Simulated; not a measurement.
# YCuTe2: hot electrons and the phonons, part 2 of 2

Wanted: frequencies and pressure of YCuTe2 with hot electrons and cold ions. The cell was relaxed beforehand at this level; its volume lies 4.9 % under that of the starting entry.

DFT PBEsol, scalar-relativistic, plane waves, PAW.

So far. Step 8 (Phonons, smearing width 0.5 eV, width 0.5 eV): Against step 6 (now smearing width 0.5 eV and width 0.5 eV), the free energy moves by -87.8 meV an atom, the gap on the ground-state mesh goes from 0.44 to 0.54 eV and the direct gap on the ground-state mesh goes from 1.21 eV to 1.27 eV. The relaxed cell has a = 4.289, c = 6.777 Å (conventional setting).

In doubt: the program warns that the response may not be converged on this k-mesh (step 12), which bears on dielectric and field responses.

## 11. Dispersion with thermal carriers, carrier screening no (continued)

The modes has structure finer than the step of the table below, so its rows give means over 5 cm⁻¹, whole bins alone (the curve runs from -10 to 215 cm⁻¹). Peaks (cm⁻¹: height): Cu 52.2: 0.0270, 72.0: 0.0326, 139.8: 0.0515, 180.8: 0.0610; Te 52.2: 0.0644, 70.6: 0.0880, 93.2: 0.0673, 134.2: 0.0418, 155.4: 0.0288, 180.8: 0.0707; Y 52.2: 0.0233, 134.2: 0.0916, 155.4: 0.0469, 176.6: 0.0329.

Phonopy on the run's constants, 15x15x9 mesh, Gaussian sigma 2.0 cm⁻¹. The modes by wavenumber; means over each step; values in 1/cm⁻¹/cell:

| wavenumber (cm⁻¹) | Cu | Te | Y |
| --- | --- | --- | --- |
| -5 | 4.8e-6 | 2.2e-5 | 8.5e-6 |
| 0 | 3.6e-5 | 1.4e-4 | 4.7e-5 |
| 5 | 1.7e-5 | 5.7e-5 | 2.2e-5 |
| 10 | 1.5e-4 | 6.1e-4 | 2.1e-4 |
| 15 | 3.5e-4 | 0.00137 | 4.7e-4 |
| 20 | 5.8e-4 | 0.00220 | 7.6e-4 |
| 25 | 0.00136 | 0.00507 | 0.00176 |
| 30 | 0.00195 | 0.00693 | 0.00238 |
| 35 | 0.00329 | 0.0110 | 0.00376 |
| 40 | 0.00496 | 0.0154 | 0.00521 |
| 45 | 0.0105 | 0.0283 | 0.00956 |
| 50 | 0.0231 | 0.0560 | 0.0198 |
| 55 | 0.0179 | 0.0477 | 0.0174 |
| 60 | 0.0167 | 0.0531 | 0.0181 |
| 65 | 0.0208 | 0.0673 | 0.0213 |
| 70 | 0.0285 | 0.0841 | 0.0215 |
| 75 | 0.0265 | 0.0655 | 0.0141 |
| 80 | 0.0144 | 0.0355 | 0.00675 |
| 85 | 0.0118 | 0.0297 | 0.00345 |
| 90 | 0.0117 | 0.0518 | 0.00290 |
| 95 | 0.00969 | 0.0597 | 0.00301 |
| 100 | 0.00475 | 0.0271 | 0.00165 |
| 105 | 0.00593 | 0.0233 | 0.00226 |
| 110 | 0.00590 | 0.0182 | 0.00252 |
| 115 | 0.00520 | 0.0123 | 0.00313 |
| 120 | 0.00678 | 0.0151 | 0.00605 |
| 125 | 0.00886 | 0.0215 | 0.0114 |
| 130 | 0.0110 | 0.0283 | 0.0371 |
| 135 | 0.0277 | 0.0384 | 0.0831 |
| 140 | 0.0484 | 0.0275 | 0.0556 |
| 145 | 0.0377 | 0.0175 | 0.0265 |
| 150 | 0.0212 | 0.0153 | 0.0198 |
| 155 | 0.0162 | 0.0272 | 0.0428 |
| 160 | 0.00880 | 0.0212 | 0.0318 |
| 165 | 0.00962 | 0.0178 | 0.0118 |
| 170 | 0.0207 | 0.0405 | 0.0147 |
| 175 | 0.0310 | 0.0607 | 0.0304 |
| 180 | 0.0530 | 0.0671 | 0.0276 |
| 185 | 0.0476 | 0.0609 | 0.0214 |
| 190 | 0.0235 | 0.0338 | 0.0134 |
| 195 | 0.00169 | 0.00441 | 0.00416 |
| 200 | 1.1e-4 | 7.3e-4 | 1.0e-3 |
| 205 | 9.0e-7 | 1.5e-5 | 2.1e-5 |
| 210 | 0 | 0 | 0 |

Harmonic mean-square displacement, third of the trace. U eq, by row:

| T (K) | Y1 U_eq (Å²) | Cu2 U_eq (Å²) | Te3 U_eq (Å²) | Te4 U_eq (Å²) |
| --- | --- | --- | --- | --- |
| 0 | 0.00181 | 0.00261 | 0.0016 | 0.00146 |
| 100 | 0.00374 | 0.00539 | 0.00372 | 0.00335 |
| 300 | 0.01008 | 0.01458 | 0.01036 | 0.00926 |
| 600 | 0.01993 | 0.02884 | 0.02056 | 0.01837 |

U (Cartesian) at 300 K (Å²), principal values of the symmetric part by kind of site:

| atom | atoms with these values | low | middle | high | mean |
| --- | --- | --- | --- | --- | --- |
| Y1 | 1 | 0.0096 | 0.0096 | 0.0111 | 0.0101 |
| Cu2 | 1 | 0.0138 | 0.0138 | 0.0161 | 0.0146 |
| Te3 | 1 | 0.0084 | 0.0114 | 0.0114 | 0.0104 |
| Te4 | 1 | 0.0088 | 0.0088 | 0.0101 | 0.0093 |

In full for Cu2:

```
0.0138 0.0000 0.0000
0.0000 0.0138 0.0000
0.0000 0.0000 0.0161
```

Transverse modes. Infrared lines, with heights relative to the strongest:

| position (cm⁻¹) | label | IR intensity ((D/A)^2/amu), degenerate modes summed, relative |
| --- | --- | --- |
| 70 | E | 2.4 |
| 109 | A1 | 4.0 |
| 133 | E | 100 |
| 154 | A1 | 0.1 |
| 179 | E | 32 |
| 184 | A1 | 34 |

## 12. Dispersion with thermal carriers, carrier screening yes

The input, input.yaml:

```yaml
crystal:
  lattice:
    - [4.2894131625, 0.0, 0.0]
    - [-2.1447065813, 3.7147407661, 0.0]
    - [0.0, 0.0, 6.7772824923]
  atoms:
    - { symbol: "Y", position: [0.0, 0.0, 0.9930768868] }
    - { symbol: Cu, position: [0.3333333333, 0.6666666667, 0.3603811124] }
    - { symbol: Te, position: [0.3333333333, 0.6666666667, 0.7423524176] }
    - { symbol: Te, position: [0.6666666667, 0.3333333333, 0.2701895831] }
kpoints:
  mp_grid: { grid: [10, 10, 6] }
hamiltonian:
  xc: pbesol
scf:
  occupations: { method: fermi_dirac, width: 0.2 }
  n_extra_bands: 10
output:
  eigenvalues: true
phonons:
  method: dfpt
  qmesh: [2, 2, 2]
  temperatures: { t_max: 1000, t_step: 50 }
  qpath:
    path:
      - [[0.0, 0.0, 0.0], [0.5, 0.0, 0.0], [0.33333333, 0.33333333, 0.0], [0.0, 0.0, 0.0], [0.0, 0.0, 0.5], [0.5, 0.0, 0.5], [0.33333333, 0.33333333, 0.5], [0.0, 0.0, 0.5]]
      - [[0.5, 0.0, 0.5], [0.5, 0.0, 0.0]]
      - [[0.33333333, 0.33333333, 0.5], [0.33333333, 0.33333333, 0.0]]
    npoints: 10
  carrier_screening: true
```

On the command line:

```sh
$ dft run input.yaml --threads 4 --pin off --max-ram 8192MiB --backend cpu --events-out ev --progress --plain --runs-dir out
```

It took 14 min on 4 threads of Arm Neoverse V2, shared host; peak memory 4.4 GiB.

Numbers from this step:

```yaml
zero_point_energy: 0.08810 eV/cell
highest_frequency: 198.4 cm⁻¹
mean_frequency: 118.2 cm⁻¹
debye_temperature_moment2: 237 K, from the second moment of the spectrum
log_mean_frequency: 106.8 cm⁻¹
```

Between step 11 and this run (with carrier screening) the value for the highest frequency moves from 199 cm⁻¹ to 198 cm⁻¹.

## 13. Phonons, smearing width 0.9 eV, width 0.9 eV

A run of this session that gave no result, listed at the end.

input.yaml, the sections that differ from step 12:

```yaml
kpoints:
  mp_grid: { grid: [9, 9, 6] }
scf:
  occupations: { method: fermi_dirac, width: 0.9 }
  n_extra_bands: 10
phonons:
  method: dfpt
# crystal, hamiltonian, output: as in step 12
```

Wall time 19 s (4 threads); peak memory 0.75 GiB.

The run ended with an error after its SCF cycle had converged; no result of it is taken.

## 14. Summary of results

| Quantity | Value |
| --- | --- |
| Fermi-Dirac width x as an electron temperature (eV), first and last | 0.05 and 0.9 |
| electron temperature (K), first and last | 580 and 10444 |
| pressure change (GPa), first and last | -0.001 and 3.167 |
| gap between the band sets (eV), first and last | 0.43 and 0.7681 |
| Fermi level - valence top (eV), first and last | 0.1802 and 0.378 |
| largest force component (eV/Å), first and last | 6.00e-4 and 0.4236 |

What this shows: At the last point the carriers raise the mean pressure on the clamped cell by 3.2 GPa. Frequencies are ranked by size, not followed by pattern, so where modes cross a single mode can soften far more than these figures show. Members whose phonon run failed have blanks; those runs are listed at the end. In the members of the series only the zone centre was solved for the phonons. The ions stay cold while the electrons are hot. Spin–orbit coupling is left out, which can shift and split bands of the heavier elements.

[Launcher and loader lines and one remark on files are left out of these logs.]

[Logs are printed without paths, hosts, clocks, repeated set-up lines and the standing remarks that a program may print on its own settings, such as how far it seeks lower states.]

[Hosts, paths, dates, database ids (printed as entryN), source tags and the programs' standing remarks are cut or masked in the printed files.]
